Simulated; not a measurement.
# SrVO3 (Pm-3m): Hubbard U and Hund's J by constrained RPA

How strongly is the local Coulomb interaction screened in SrVO3 (Pm-3m)?

Main program and level: unnamed code; non-magnetic LDA, then constrained RPA, plane waves, PAW.

Report form: the programs' logs are mostly left out.

### 1. Set-up

Symmetry: Pm-3m, No. 221, cubic system. The conventional cell has a = 3.842 Å, b = 3.842 Å, c = 3.842 Å, α = 90.00°, β = 90.00°, γ = 90.00°. Sr has 12 O at 2.72 Å nearest. Nearest to V lie 6 O at 1.92 Å. Nearest to O lie 2 V at 1.92 Å and 4 Sr at 2.72 Å. Farther neighbours and most contacts between anions are not listed.

 The program's search for lower electronic states was switched off, so nothing shows that the state found is the lowest. The default PAW set here is soft_2. Its files were made with PBE.

### 2. LDA bands and orbital weights

This step: DFT, LDA, plane waves, PAW.

The input, input.yaml:

```yaml
crystal:
  lattice:
    - [0.0, -3.842, 0.0]
    - [0.0, 0.0, 3.842]
    - [-3.842, 0.0, 0.0]
  atoms:
    - { symbol: Sr, position: [0.0, 0.0, 0.0] }
    - { symbol: V, position: [0.5, 0.5, 0.5] }
    - { symbol: O, position: [0.5, 0.5, 0.0] }
    - { symbol: O, position: [0.5, 0.0, 0.5] }
    - { symbol: O, position: [0.0, 0.5, 0.5] }
kpoints:
  mp_grid: { grid: [8, 8, 8] }
  band_path:
    path:
      - [[0.0, 0.0, 0.0], [0.0, 0.5, 0.0], [0.5, 0.5, 0.0], [0.0, 0.0, 0.0], [0.5, 0.5, 0.5], [0.0, 0.5, 0.0]]
      - [[0.5, 0.5, 0.5], [0.5, 0.5, 0.0]]
    npoints: 10
hamiltonian:
  xc: lda
scf:
  occupations: { method: gaussian, width: 0.08 }
  n_extra_bands: 19
  max_iter: 150
  lower_state_search: "off"
output:
  eigenvalues: true
  fatbands: true
  write_density: true
  write_potential: true
  elf: true
  volumetric_format: npy
```

Run with:

```
$ dft run input.yaml --threads 16 --pin off --max-ram 36864MiB --backend cpu --events-out ev --progress --plain --runs-dir out
```

It took 0.89 s on 16 threads of Intel Xeon 6975P-C (Granite Rapids), shared host; peak memory 0.54 GiB; 7 s of CPU time.

The electronic bands at the labelled points (eV, zero at the Fermi level):

| point | band 17 | band 18 | band 19 | band 20 | band 21 | band 22 | band 23 | band 24 |
| --- | --- | --- | --- | --- | --- | --- | --- | --- |
| Γ | -3.39 | -2.53 | -2.53 | -2.53 | -1.12 | -1.12 | -1.12 | 1.17 |
| halfway | -3.89 | -3.87 | -2.83 | -2.83 | -1.06 | 0.02 | 0.02 | 1.18 |
| X | -4.72 | -4.28 | -2.99 | -2.99 | -0.99 | 0.85 | 0.85 | 1.19 |
| halfway | -4.11 | -3.75 | -3.69 | -2.84 | 0.04 | 0.84 | 0.91 | 1.97 |
| M | -4.26 | -3.75 | -3.75 | -2.24 | 0.83 | 0.83 | 1.18 | 2.20 |
| halfway | -3.96 | -3.56 | -3.44 | -2.93 | -0.04 | 0.10 | 0.33 | 1.84 |
| Γ | -3.39 | -2.53 | -2.53 | -2.53 | -1.12 | -1.12 | -1.12 | 1.17 |
| halfway | -5.25 | -3.13 | -3.13 | -2.81 | 0.37 | 0.45 | 0.45 | 3.43 |
| R | -6.05 | -2.15 | -2.15 | -2.15 | 1.42 | 1.42 | 1.42 | 5.05 |
| halfway | -5.13 | -3.16 | -3.00 | -2.72 | 0.52 | 0.98 | 1.01 | 3.40 |
| X | -4.72 | -4.28 | -2.99 | -2.99 | -0.99 | 0.85 | 0.85 | 1.19 |
| jump to R | -6.05 | -2.15 | -2.15 | -2.15 | 1.42 | 1.42 | 1.42 | 5.05 |
| halfway | -5.72 | -2.86 | -2.86 | -2.20 | 1.08 | 1.08 | 1.30 | 3.86 |
| M | -4.26 | -3.75 | -3.75 | -2.24 | 0.83 | 0.83 | 1.18 | 2.20 |

Of the projections kept (V 3d, O 2p), the largest for each band there; the rest of the weight can lie on other orbitals:

| point | band 17 | band 18 | band 19 | band 20 | band 21 | band 22 | band 23 | band 24 |
| --- | --- | --- | --- | --- | --- | --- | --- | --- |
| Γ | O 2p 0.99 | O 2p 0.98 | O 2p 0.98 | O 2p 0.98 | V 3d 0.98 | V 3d 0.98 | V 3d 0.98 | V 3d 0.82 |
| X | O 2p 0.70 | O 2p 0.92 | O 2p 0.97 | O 2p 0.97 | V 3d 1.00 | V 3d 0.71 | V 3d 0.71 | V 3d 0.85 |
| M | O 2p 0.95 | O 2p 0.95 | O 2p 0.95 | O 2p 0.99 | V 3d 0.73 | V 3d 0.73 | V 3d 0.73 | V 3d 0.75 |
| Γ | O 2p 0.99 | O 2p 0.98 | O 2p 0.98 | O 2p 0.98 | V 3d 0.98 | V 3d 0.98 | V 3d 0.98 | V 3d 0.82 |
| R | O 2p 0.67 | O 2p 1.00 | O 2p 1.00 | O 2p 1.00 | V 3d 0.71 | V 3d 0.71 | V 3d 0.71 | - |
| X | O 2p 0.70 | O 2p 0.92 | O 2p 0.97 | O 2p 0.97 | V 3d 1.00 | V 3d 0.71 | V 3d 0.71 | V 3d 0.85 |

Valence density in the ac plane at fractional y = 0.500, with atoms of V and O within 0.2 Å of it. It is the smooth field of the valence electrons, not physical close to the nuclei.

Values in e/Å³, 14 rows by 14 columns, each cell a mean:
```
 0  0  0  0  1  2  5  6  4  2  1  0  0  0
 0  0  0  0  0  1  2  3  2  1  0  0  0  0
 0  0  0  0  0  1  1  1  1  0  0  0  0  0
 1  0  0  0  0  0  1  1  1  0  0  0  0  1
 2  1  1  0  0  1  3  4  3  1  0  0  1  2
 5  4  2  1  1  4  8 11  7  3  1  1  2  4
 7  5  2  1  1  6 12 15 11  4  1  1  3  6
 6  4  2  1  1  5 10 12  8  3  1  1  2  5
 3  2  1  0  1  2  5  6  4  1  0  1  1  2
 1  1  0  0  0  1  1  1  1  0  0  0  0  1
 0  0  0  0  0  0  1  1  1  0  0  0  0  0
 0  0  0  0  0  1  2  2  2  1  0  0  0  0
 0  0  0  0  1  2  4  5  4  1  0  0  0  0
 0  0  0  0  1  3  6  7  5  2  1  0  0  0
```
Columns run along a (3.8 Å), rows up along c (3.8 Å). Atoms in or near the plane, at fractional coordinates: V at (0.50, 0.50), O at (0.50, 0.00), O at (0.00, 0.50).

Electrostatic potential energy in the ac plane at fractional y = 0.500, with atoms of V and O within 0.2 Å of it. With pseudopotentials it is smooth inside the atoms' cores, unlike the true potential.

Values in eV, 14 rows by 14 columns, each cell a mean:
```
 14  14  15  15  10 -14 -31 -35 -28  -5  13  15  14  14
 14  15  15  15  13   1 -15 -21 -12   7  14  15  15  14
 15  15  15  14  12   9   4   2   6  10  13  14  15  15
 12  13  14  13   9   2  -5  -8  -4   5  10  13  14  13
-10  -2  10  10   1 -14 -20 -21 -19  -9   5  10   7  -5
-32 -26  -4   5  -9 -21 -19 -17 -20 -19  -4   6 -12 -28
-37 -33 -13   2 -13 -21 -16 -13 -17 -21  -8   2 -21 -35
-35 -28  -7   4 -10 -21 -18 -16 -19 -20  -5   4 -15 -31
-19 -11   6   8  -3 -18 -21 -21 -21 -14   2   9   1 -14
  8  11  13  12   7  -3 -10 -13  -9   1   9  12  13  10
 15  15  15  14  12   8   4   2   5  10  13  14  15  15
 15  15  15  15  13   6  -7 -13  -4  10  14  15  15  15
 14  14  15  15  11 -11 -28 -33 -26  -2  13  15  15  14
 14  14  15  15   8 -19 -35 -37 -32 -10  12  15  14  14
```
Columns run along a (3.8 Å; values clipped at the 3rd and 97th percentile), rows up along c (3.8 Å). Atoms in or near the plane, at fractional coordinates: V at (0.50, 0.50), O at (0.50, 0.00), O at (0.00, 0.50).

### 3. Constrained RPA: V t2g, bands v1 to c2, 4×4×4 mesh, medium accuracy

Constrained RPA screens the interaction with every transition except those inside the target bands, which a later many-body model would treat itself.

This step: constrained RPA on LDA, plane waves, PAW.

input.yaml, the sections that differ from step 2:

```yaml
kpoints:
  mp_grid: { grid: [8, 8, 8] }
output:
  crpa:
    kmesh: [4, 4, 4]
    target_bands: [v1, c2]
    projections: [{ species: V, l: d, shell: 3, orbitals: [dxz, dyz, dxy] }]
  local_orbitals:
    kmesh: [8, 8, 8]
    orbitals: [{ species: V, l: d, shell: 3, orbitals: [dxz, dyz, dxy] }]
    window: { bands: [v1, c2] }
    seedname: lo
# crystal, hamiltonian, scf: as in step 2
```

It took 6.4 s on 16 threads; peak memory 0.76 GiB.

This step gave:

* U: 3.210 eV
* U prime (inter-orbital): 2.354 eV
* J: 0.4086 eV
* bare V: 16.18 eV
* bare J: 0.5565 eV
* stated bound on U: 0.004755 eV
* U over bare V: 0.1984
* electrons in the window: 1.000
* head of the constrained inverse dielectric matrix: 0.1598
* least eigenvalue of the projection's overlap: 0.7082
* target functions: 3
* bands in the sums: 46
* r.m.s. miss of the model bands: 0.001112 eV
* width of the target bands: 2.541 eV
* weight of the projected orbitals in the window: 0.7816

On the V t2g shell, screening brings the on-site interaction from 16.2 eV down to U = 3.21 eV.

Kanamori averages over each shell's functions. Crpa shells, by row:

| site | element | shell | orbitals | U (eV) | U' (eV) | J (eV) | bare V (eV) | bare V' (eV) | bare J (eV) | bound on U (eV) |
| --- | --- | --- | --- | --- | --- | --- | --- | --- | --- | --- |
| 2 | V | 3D | 3 | 3.21 | 2.354 | 0.4086 | 16.18 | 14.99 | 0.5565 | 0.004755 |

Density-density elements U_iijj, eV. U matrix, by row:

| orbital | V2 dxz | V2 dyz | V2 dxy |
| --- | --- | --- | --- |
| V2 dxz | 3.21 | 2.354 | 2.354 |
| V2 dyz | 2.354 | 3.21 | 2.354 |
| V2 dxy | 2.354 | 2.354 | 3.21 |

Exchange elements U_ijji, eV. J matrix, by row:

| orbital | V2 dxz | V2 dyz | V2 dxy |
| --- | --- | --- | --- |
| V2 dxz | - | 0.409 | 0.409 |
| V2 dyz | 0.409 | - | 0.409 |
| V2 dxy | 0.409 | 0.409 | - |

Projected local orbitals of the target window. The electronic bands at the labelled points (eV, zero at the Fermi level; # counts the bands kept):

| point | #1 | #2 | #3 |
| --- | --- | --- | --- |
| Γ | -1.12 | -1.12 | -1.12 |
| halfway | -1.06 | 0.02 | 0.02 |
| X | -0.99 | 0.85 | 0.85 |
| halfway | 0.04 | 0.84 | 0.91 |
| M | 0.83 | 0.83 | 1.18 |
| halfway | -0.04 | 0.10 | 0.33 |
| Γ | -1.12 | -1.12 | -1.12 |
| halfway | 0.37 | 0.45 | 0.45 |
| R | 1.42 | 1.42 | 1.42 |
| halfway | 0.52 | 0.98 | 1.01 |
| X | -0.99 | 0.85 | 0.85 |
| jump to R | 1.42 | 1.42 | 1.42 |
| halfway | 1.08 | 1.08 | 1.30 |
| M | 0.83 | 0.83 | 1.18 |

The same for Kohn-Sham, solved directly:

| point | #1 | #2 | #3 |
| --- | --- | --- | --- |
| Γ | -1.12 | -1.12 | -1.12 |
| X | -0.99 | 0.85 | 0.85 |
| M | 0.83 | 0.83 | 1.18 |
| Γ | -1.12 | -1.12 | -1.12 |
| R | 1.42 | 1.42 | 1.42 |
| X | -0.99 | 0.85 | 0.85 |
| R | 1.42 | 1.42 | 1.42 |
| M | 0.83 | 0.83 | 1.18 |

Onsite levels, by row:

| orbital | level less Fermi level (eV) |
| --- | --- |
| V2 dxz | 0.4827 |
| V2 dyz | 0.4827 |
| V2 dxy | 0.4827 |

Largest distinct elements between sites. Hoppings, by row:

| from | to | cell | distance (Å) | t (eV) |
| --- | --- | --- | --- | --- |
| V2 dxy | V2 dxy | 0 0 1 | 3.842 | -0.2655 |
| V2 dyz | V2 dyz | -1 1 0 | 5.433 | -0.0868 |
| V2 dxz | V2 dxz | 1 0 0 | 3.842 | -0.0291 |
| V2 dxy | V2 dxy | -1 0 2 | 8.591 | -0.0116 |
| V2 dxz | V2 dxy | -1 1 0 | 5.433 | 0.0093 |
| V2 dxz | V2 dxz | 0 0 -2 | 7.684 | 0.008 |
| V2 dyz | V2 dyz | -2 -2 0 | 10.87 | -0.0076 |
| V2 dxy | V2 dxy | 1 -1 0 | 5.433 | 0.0064 |
| V2 dyz | V2 dyz | 1 1 1 | 6.655 | -0.0061 |
| V2 dyz | V2 dxy | 1 1 1 | 6.655 | -0.0038 |
| V2 dxy | V2 dxy | 2 -1 0 | 8.591 | 0.0034 |
| V2 dyz | V2 dyz | 3 2 0 | 13.85 | -0.0018 |

### 4. Constrained RPA: V t2g + anion p, bands v10 to c2, 4×4×4 mesh, medium accuracy

input.yaml, the sections that differ from step 3:

```yaml
output:
  crpa:
    kmesh: [4, 4, 4]
    target_bands: [v10, c2]
    projections:
      - { species: V, l: d, shell: 3, orbitals: [dxz, dyz, dxy] }
      - { species: O, l: p, shell: 2 }
  local_orbitals:
    kmesh: [8, 8, 8]
    orbitals:
      - { species: V, l: d, shell: 3, orbitals: [dxz, dyz, dxy] }
      - { species: O, l: p, shell: 2 }
    window: { bands: [v10, c2] }
    seedname: lo
# crystal, kpoints, hamiltonian, scf: as in step 3
```

It took 24 s on 16 threads; peak memory 0.93 GiB; 4.1 min of CPU time.

Numbers from this step:

```yaml
u: 6.096 eV
u_prime_inter_orbital: 4.904 eV
j: 0.5971 eV
bare_v: 19.70 eV
bare_j: 0.7517 eV
stated_bound_on_u: 0.01012 eV
u_over_bare_v: 0.3094
electrons_in_the_window: 19.00
head_of_the_constrained_inverse_dielectric_matrix: 0.2262
least_eigenvalue_of_the_projection_s_overlap: 0.5804
target_functions: 12
bands_in_the_sums: 46
r_m_s_miss_of_the_model_bands: 4.01e-4 eV
width_of_the_target_bands: 8.799 eV
weight_of_the_projected_orbitals_in_the_window: 0.9569
```

On the V t2g shell, screening brings the on-site interaction from 19.7 eV down to U = 6.10 eV.

Kanamori averages over each shell's functions. Crpa shells, by row:

| site | element | shell | orbitals | U (eV) | U' (eV) | J (eV) | bare V (eV) | bare V' (eV) | bare J (eV) | bound on U (eV) |
| --- | --- | --- | --- | --- | --- | --- | --- | --- | --- | --- |
| 2 | V | 3D | 3 | 6.096 | 4.904 | 0.5971 | 19.7 | 18.21 | 0.7517 | 0.01012 |
| 3 | O | 2P | 3 | 5.99 | 4.617 | 0.6253 | 18.08 | 16.25 | 0.823 | 0.01037 |
| 4 | O | 2P | 3 | 5.99 | 4.617 | 0.6253 | 18.08 | 16.25 | 0.823 | 0.01037 |
| 5 | O | 2P | 3 | 5.99 | 4.617 | 0.6253 | 18.08 | 16.25 | 0.823 | 0.01037 |

Projected local orbitals of the target window. The electronic bands at the labelled points (eV, zero at the Fermi level; # counts the bands kept):

| point | #6 | #7 | #8 | #9 | #10 | #11 | #12 |
| --- | --- | --- | --- | --- | --- | --- | --- |
| Γ | -3.39 | -2.53 | -2.53 | -2.53 | -1.12 | -1.12 | -1.12 |
| halfway | -3.89 | -3.87 | -2.83 | -2.83 | -1.06 | 0.02 | 0.02 |
| X | -4.72 | -4.28 | -2.99 | -2.99 | -0.99 | 0.85 | 0.85 |
| halfway | -4.11 | -3.75 | -3.69 | -2.84 | 0.04 | 0.84 | 0.91 |
| M | -4.26 | -3.75 | -3.75 | -2.24 | 0.83 | 0.83 | 1.18 |
| halfway | -3.96 | -3.56 | -3.44 | -2.93 | -0.04 | 0.10 | 0.33 |
| Γ | -3.39 | -2.53 | -2.53 | -2.53 | -1.12 | -1.12 | -1.12 |
| halfway | -5.25 | -3.13 | -3.13 | -2.81 | 0.37 | 0.45 | 0.45 |
| R | -6.05 | -2.15 | -2.15 | -2.15 | 1.42 | 1.42 | 1.42 |
| halfway | -5.13 | -3.16 | -3.00 | -2.72 | 0.52 | 0.98 | 1.01 |
| X | -4.72 | -4.28 | -2.99 | -2.99 | -0.99 | 0.85 | 0.85 |
| jump to R | -6.05 | -2.15 | -2.15 | -2.15 | 1.42 | 1.42 | 1.42 |
| halfway | -5.72 | -2.86 | -2.86 | -2.20 | 1.08 | 1.08 | 1.30 |
| M | -4.26 | -3.75 | -3.75 | -2.24 | 0.83 | 0.83 | 1.18 |

The same for Kohn-Sham, solved directly:

| point | #6 | #7 | #8 | #9 | #10 | #11 | #12 |
| --- | --- | --- | --- | --- | --- | --- | --- |
| Γ | -3.39 | -2.53 | -2.53 | -2.53 | -1.12 | -1.12 | -1.12 |
| X | -4.72 | -4.28 | -2.99 | -2.99 | -0.99 | 0.85 | 0.85 |
| M | -4.26 | -3.75 | -3.75 | -2.24 | 0.83 | 0.83 | 1.18 |
| Γ | -3.39 | -2.53 | -2.53 | -2.53 | -1.12 | -1.12 | -1.12 |
| R | -6.05 | -2.15 | -2.15 | -2.15 | 1.42 | 1.42 | 1.42 |
| X | -4.72 | -4.28 | -2.99 | -2.99 | -0.99 | 0.85 | 0.85 |
| R | -6.05 | -2.15 | -2.15 | -2.15 | 1.42 | 1.42 | 1.42 |
| M | -4.26 | -3.75 | -3.75 | -2.24 | 0.83 | 0.83 | 1.18 |

Onsite levels, by row:

| orbital | level less Fermi level (eV) |
| --- | --- |
| V2 dxz | -0.8105 |
| V2 dyz | -0.8105 |
| V2 dxy | -0.8105 |
| O3 pz | -3.727 |
| O3 px | -5.629 |
| O3 py | -3.727 |
| O4 pz | -5.629 |
| O4 px | -3.727 |
| O4 py | -3.727 |
| O5 pz | -3.727 |
| O5 px | -3.727 |
| O5 py | -5.629 |

Largest distinct elements between sites. Hoppings, by row:

| from | to | cell | distance (Å) | t (eV) |
| --- | --- | --- | --- | --- |
| V2 dyz | O4 py | 0 1 0 | 1.921 | -1.229 |
| O4 pz | O4 pz | 0 -1 0 | 3.842 | 0.6753 |
| O4 px | O3 pz | 0 -1 0 | 2.717 | -0.3006 |
| O5 py | O4 py | 0 0 0 | 2.717 | 0.2597 |
| O5 pz | O5 pz | 1 0 0 | 3.842 | -0.1513 |
| O5 pz | O5 pz | 0 1 -1 | 5.433 | 0.0784 |
| O5 px | O5 pz | 0 1 1 | 5.433 | -0.0703 |
| O5 px | O4 px | 0 0 0 | 2.717 | -0.064 |
| V2 dxy | V2 dxy | -1 0 0 | 3.842 | -0.0508 |
| O5 py | O5 py | -2 0 0 | 7.684 | 0.047 |
| O4 py | O5 pz | 0 0 -1 | 4.705 | 0.0421 |
| O4 pz | O5 py | 1 0 0 | 2.717 | -0.0421 |

### 5. The windows together

Times are wall times on 16 threads of Intel Xeon 6975P-C (Granite Rapids), shared host, good to a factor of about two.

| target | bands | functions | width (eV) | bare V (eV) | U (eV) | U′ (eV) | J (eV) | U/V | time |
| --- | --- | --- | --- | --- | --- | --- | --- | --- | --- |
| V t2g | v1–c2 | 3 | 2.54 | 16.18 | 3.21 | 2.35 | 0.41 | 0.20 | 6.4 s |
| V t2g + anion p | v10–c2 | 12 | 8.80 | 19.70 | 6.10 | 4.90 | 0.60 | 0.31 | 24 s |

### 6. Beside a published calculation

Published values for V t2g (constrained RPA on LDA, LAPW basis, projected t2g orbitals; Vaugier, Jiang, Biermann, Phys. Rev. B 86, 165105 (2012), Table III, arXiv:1206.3533):

| quantity | here (eV) | published (eV) | difference (%) |
| --- | --- | --- | --- |
| U | 3.21 | 3.2 | +0 |
| J | 0.41 | 0.44 | −7 |
| bare V | 16.18 | 16.1 | +0 |

### 7. What came out

- V t2g: U 3.21 eV, U′ 2.35 eV, J 0.41 eV, bare V 16.2 eV
- V t2g + anion p: U 6.10 eV, U′ 4.90 eV, J 0.60 eV, bare V 19.7 eV
- method: constrained RPA on non-magnetic LDA, 4×4×4 mesh, static; search for lower states off

**Reading.** For V t2g, screening cuts the on-site interaction from 16.18 eV to 3.21 eV (20 %), while J goes only from 0.56 eV to 0.41 eV: the monopole is screened far more than the multipoles. U − 2J differs from U′ by +0.04 eV, so the Kanamori relation holds well. U is 1.3 times the width of the target bands. With the window V t2g + anion p U becomes 6.10 eV and the bare V 19.70 eV, so U/V goes from 0.20 to 0.31. The published U of 3.2 eV, itself a calculation in another basis and with its own orbitals, lies −0.01 eV from this one. The parent state is non-magnetic and the interaction static (zero frequency); U depends on the window and the orbitals, so it belongs to this model alone. The bands cross the Fermi level under this constraint, which need not be the crystal's state: magnetic order, correlation or a lattice distortion may open a gap. A window that holds the anion p bands defines a model with explicit ligands; its U belongs to that model and is not the U of DFT+U.

[Paths, hosts, dates, memory and timing lines, banners, echoed tables and standing remarks are left out of the program output.]

[Logs are printed without paths, hosts, clocks, repeated set-up lines and the standing remarks that a program may print on its own settings, such as how far it seeks lower states.]

[Runs of the session that timed out or met a known fault of the program may be left out.]

[Hosts, paths, dates, database ids (printed as entryN), source tags and the programs' standing remarks are cut or masked in the printed files.]
